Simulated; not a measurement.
## TiSi2 (Cmcm): energy less the reference against volume, fitted and tested on a withheld row

System: TiSi2 (Cmcm), 4 Si and 2 Ti in the cell. From the study “Phonons of TiSi2 (Cmcm) against volume”.

Method: DFT PBEsol, scalar-relativistic, plane waves, PAW; PAW set soft_1. Settings shared by all rows: cutoff 420 eV. The PAW files were made for PBE; the program adapts parts of them to the functional of the run, but their partial waves stay those of PBE, an approximation that was not tested in this session. Only the zone centre was solved, so an instability at another wavevector cannot show here.

Each row is one cell with its response, relaxed at fixed volume as far as symmetry leaves anything free; energies are extrapolated to zero smearing, and E0 is that at rest; shape and atoms are relaxed in each cell where symmetry leaves them free; all runs use 12×12×12 k points and Methfessel-Paxton smearing of 0.2 eV.

Computed values, one withheld:

```csv
volume (Å³/atom),energy less the reference (meV/atom)
12.515,71.84
12.793,44.23
13.071,23.96
13.349,10.26
13.628,2.48
13.767,0.61
13.906,0.00
14.184,2.30
14.462,8.88
14.74,?
```

Q: Fit the rows given and predict the energy less the reference at volume = 14.74 Å³/atom.

**Law.** Energy against volume follows the Birch–Murnaghan form, which is a polynomial in the Eulerian strain: third order, a cubic in t = (V/13.767)^(−2/3) − 1. In symbols, E = c0 + c1 t + c2 t² + c3 t³, with energy less the reference in meV/atom.

**Fit.** Least squares on 9 rows gives c0 = 0.60898, c1 = 181.322, c2 = 13617.7 and c3 = 2404.77.

```csv
volume (Å³/atom),t,computed,fit,computed − fit
12.515,0.065628,71.84,71.840,0.000
12.793,0.050134,44.23,44.229,0.001
13.071,0.035191,23.96,23.959,0.001
13.349,0.020768,10.26,10.270,-0.010
13.628,0.0067882,2.48,2.468,0.012
13.767,0,0.61,0.609,0.001
13.906,-0.0066749,0.00,0.005,-0.005
14.184,-0.019697,2.30,2.302,-0.002
14.462,-0.0323,8.88,8.879,0.001
```

The slope vanishes at t = -0.006669, so the minimum lies at V = 13.767 × (1 + t)^(−3/2) = 13.91 Å³/atom. There B = V d²E/dV² = (4/9)(1 + t)² (d²E/dt²) / V = 137 GPa.

**Prediction.** At volume = 14.74 Å³/atom, t = -0.044506, so the law predicts 19.301 meV/atom. The computed value is 19.32 meV/atom, 0.019 above the prediction. The row lies beyond the fitted rows, so this is an extrapolation. The miss is 3.5 times the rms residual of the fit, 0.005.

Measured cost of this study's runs, whether or not they are used above (PBEsol, TiSi2, 6 atoms, cutoff 420 eV), all on 8 threads of Arm Neoverse V2, shared host:

| run | k-mesh | runs | wall time |
| --- | --- | --- | --- |
| cell relaxation | 10×10×10 | 1 | 17 s |
| cell relaxation | 12×12×12 | 10 | 18 to 34 s each |
| DFPT phonons | 12×12×12 | 10 | 77 to 93 s each |

[Logs are printed without paths, hosts, clocks, repeated set-up lines and the standing remarks that a program may print on its own settings, such as how far it seeks lower states.]

[Hosts, paths, dates, database ids (printed as entryN), source tags and the programs' standing remarks are cut or masked in the printed files.]
